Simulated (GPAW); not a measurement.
# A GW chain in GPAW: LiBr (Fm-3m), part 2 of 2

Aim: the G0W0 gap of LiBr (Fm-3m) on PBE, step by step.

GPAW 26.7.0; PBE and many-body steps on it, plane waves. Known limits of the many-body steps: not at the basis limit; no spin-orbit coupling.

So far. Step 3 (Bands along the symmetry lines): The gap is 4.930 eV, −0.006 eV from the run before at this level. Step 4 (Empty states on the mesh, 6×6×6 mesh, 228 bands): On this mesh the gap is 4.936 eV.

## Step 5: Screening and self-energy, 6×6×6 mesh, 218 bands, screening to 175 eV

Now the one-shot GW correction: screening in the RPA, then the self-energy of the levels asked for.

This step: G0W0 on PBE, plane waves, PAW.

Contents of run.py:

```python
import json
import numpy as np
from gpaw.mpi import world
from gpaw.response.g0w0 import G0W0

gw = G0W0('full.gpw',
    filename='gw',
    kpts=[0],
    bands=(2, 6),
    ecut=175,
    nbands=218,
    integrate_gamma='WS',
    ppa=True)
gw.calculate()
res = {mode: {k: v for k, v in r.items() if k != 'sigma_eskwn'}
       for mode, r in gw.all_results.items()}

if world.rank == 0:
    with open('result.json', 'w') as f:
        json.dump(res, f, default=lambda x: x.tolist())
```

Started as:

```sh
$ mpirun -n 4 gpaw python run.py
```

Numbers of over 12 decimals in the logs are rounded to 6 here.

The program printed:

```text
Using integrator: PointIntegrator
FrequencyGridDescriptor(from 0.000+0.000j to 0.000+27.211j eV, 2 points)
Nonperiodic BCs:  [False False False]
Using integrator: PointIntegrator
FrequencyGridDescriptor(from 0.000+0.000j to 0.000+27.211j eV, 2 points)
Nonperiodic BCs:  [False False False]
  ___  _ _ _
 |   || | | |
 | | || | | |
 |__ ||_____|
 |___|

BZ k-points: Symmetries present (total): 48

  [... matrices ...]
216 k-points: 6 x 6 x 6 Monkhorst-Pack grid + [1/12,1/12,1/12]
16 k-points in the irreducible part of the Brillouin zone
       k-points in crystal coordinates                weights
   0:     0.00000000    0.00000000    0.00000000          1/216
   1:     0.16666667    0.16666667    0.00000000          6/216
   2:     0.16666667    0.16666667    0.16666667          8/216
   3:     0.33333333    0.16666667    0.16666667         12/216
   4:     0.33333333    0.33333333   -0.33333333         12/216
   5:     0.33333333    0.33333333    0.00000000          6/216
   6:     0.33333333    0.33333333    0.16666667         24/216
   7:     0.33333333    0.33333333    0.33333333          8/216
   8:     0.50000000    0.33333333   -0.33333333         24/216
   9:     0.50000000    0.33333333   -0.16666667         12/216
          ...
  15:     0.50000000    0.50000000    0.50000000          4/216

Distributing spins, k-points and bands (1 x 1 x 4) over 4 processes
Number of blocks: 1

Quasi particle states:
k-points (IBZ indices): [0]
Band range: (2, 6)
  [... matrices ...]
Computational parameters:
Plane wave cut-off: 175 eV
Number of bands: 218
Coulomb cutoff: None
Broadening: 0.1 eV

fxc modes: GW
Kernel: RPA
Using Godby-Needs plasmon-pole approximation:
  Fitting energy: i*E0, E0 = 1.000 Hartree
Summing all q:

Calculating screened Coulomb potential
No Coulomb truncation
FrequencyGridDescriptor(from 0.000+0.000j to 0.000+27.211j eV, 2 points)
Removing empty qpoint cache files...

Calculating chi0 body with:
    Ground state adapter containing:
    Number of spins: 1
    Number of kpoints: 216
    Number of irreducible kpoints: 16
    Number of completely occupied states: 4
    Number of partially occupied states: 4
    Occupied states memory: 0.84375 M / cpu

    Linear response parametrization:
    q_c: [1.3877787807814457e-17, 1.3877787807814457e-17, 1.3877787807814457e-17]
    Number of frequency points: 2
    Planewave cutoff: 175.0
    Number of bands: 218
    Number of planewaves: 229
    Broadening (eta): 1e-06
    comm.size: 4
    kncomm.size: 4
    blockcomm.size: 1

    Memory estimate of potentially large arrays:
        chi0_wGG: 1.600372 M / cpu
Integrating chi0 body.

Symmetries of q_c:
    Direct symmetries (Uq -> q): 48
    Indirect symmetries (TUq -> q): 0
In total 48 allowed symmetries.

  [... matrices ...]
16 groups of equivalent kpoints. 92.592593% reduction.

Integral kind: response function
Integrating chi0 head and wings.

Symmetries of q_c:
    Direct symmetries (Uq -> q): 48
    Indirect symmetries (TUq -> q): 0
In total 48 allowed symmetries.

  [... matrices ...]
16 groups of equivalent kpoints. 92.592593% reduction.

Integral kind: response function wings

Calculating chi0 body with:
    Ground state adapter containing:
    Number of spins: 1
    Number of kpoints: 216
    Number of irreducible kpoints: 16
    Number of completely occupied states: 4
    Number of partially occupied states: 4
[... the further q-points ...]

Results:
f:      Occupation numbers
eps:     KS-eigenvalues [eV]
vxc:     KS vxc [eV]
exx:     Exact exchange [eV]
sigma:   Self-energies [eV]
dsigma:  Self-energy derivatives
Z:       Renormalization factors
qp:      QP-energies [eV]

k-point 0 (0): (0.000, 0.000, 0.000)                GW
band       f     eps     vxc     exx   sigma  dsigma       Z      qp
                                                                   GW
   2   1.000   0.844 -16.264 -19.835   1.595  -0.230   0.813  -0.761
   3   1.000   0.844 -16.264 -19.835   1.595  -0.230   0.813  -0.761
   4   0.000   5.781 -10.392  -6.257  -3.398  -0.182   0.846   6.403
   5   0.000  11.387  -9.104  -4.418  -3.756  -0.191   0.839  12.168
```

The job ended after 3.2 min (4 MPI ranks of Arm Neoverse V1, shared host; peak memory 1.2 GiB; 13 min of CPU time).

Numbers from this step:

| Item | Value |
| --- | --- |
| G0W0 gap on the points computed | 7.165 eV |
| least direct G0W0 gap on the computed points | 7.165 eV |
| Z at the valence top | 0.8128 |
| Z at the conduction bottom | 0.8458 |
| starting gap on the mesh | 4.936 eV |
| k of the valence top | 0, 0, 0 |
| k of the conduction bottom | 0, 0, 0 |

The gap on the mesh goes from 4.94 eV to 7.16 eV, a correction of +2.23 eV.

Limits: finite bands, cutoff and mesh; no spin-orbit coupling. v1 is the top filled band, c1 the lowest empty one. The levels before and after the correction (eV, zero at the valence-band top of each column):

```csv
,conduction bottom,valence top
Kohn-Sham,4.94,0.00
G0W0,7.16,0.00
```

```csv
,level,energy (eV)
Kohn-Sham,Γ v2-v1,0.000
Kohn-Sham,Γ c1,4.936
Kohn-Sham,Γ c2,10.543
G0W0,Γ v2-v1,0.000
G0W0,Γ c1,7.165
G0W0,Γ c2,12.929
```

## Step 6: Where the time went

Times are wall times on 4 MPI ranks of Arm Neoverse V1, shared host, good to a factor of about two.

```csv
step,time,share,memory (GiB)
ground state,5.5 s,3 %,0.62
bands along the symmetry lines,6.2 s,3 %,0.65
empty states on the mesh,16 s,7 %,1.5
screening and self-energy,3.2 min,87 %,1.2
```

## Step 7: Summary of results

* PBE gap: 4.93 eV, indirect (only 6 meV under the direct gap)
* G0W0 gap on the mesh: 7.16 eV
* GW settings: 6×6×6 mesh, 218 bands, screening to 175 eV, Godby-Needs plasmon pole
* known limits: not at the basis limit; no spin-orbit coupling

G0W0 moves the gap on the mesh from 4.94 eV to 7.16 eV (+2.23 eV), with Z of 0.81 and 0.85 at the edges. Only 1 of the mesh's irreducible points was corrected, so a valley elsewhere could overtake. The dearest step here is «screening and self-energy». Bands and cutoff are finite, so the gap is not at the basis limit. The miss can reach some tenths of an eV and take either sign; the mesh is an error of its own. These stock PAW sets were not made for GW; the filled d or f shell of Br lies in the frozen core, which bears on start and correction. In the G0W0 run levels were corrected at 1 k point alone, so a gap called «on the mesh» is the least over those, and an edge elsewhere would be missed. The many-body steps are scalar-relativistic: spin-orbit coupling is not in them.

[Paths, hosts, dates, memory and timing lines, banners, echoed tables and standing remarks are left out of the program output.]

[Logs are printed without paths, hosts, clocks, repeated set-up lines and the standing remarks that a program may print on its own settings, such as how far it seeks lower states.]

[Runs of the session that timed out or met a known fault of the program may be left out.]

[Hosts, paths, dates, database ids (printed as entryN), source tags and the programs' standing remarks are cut or masked in the printed files.]
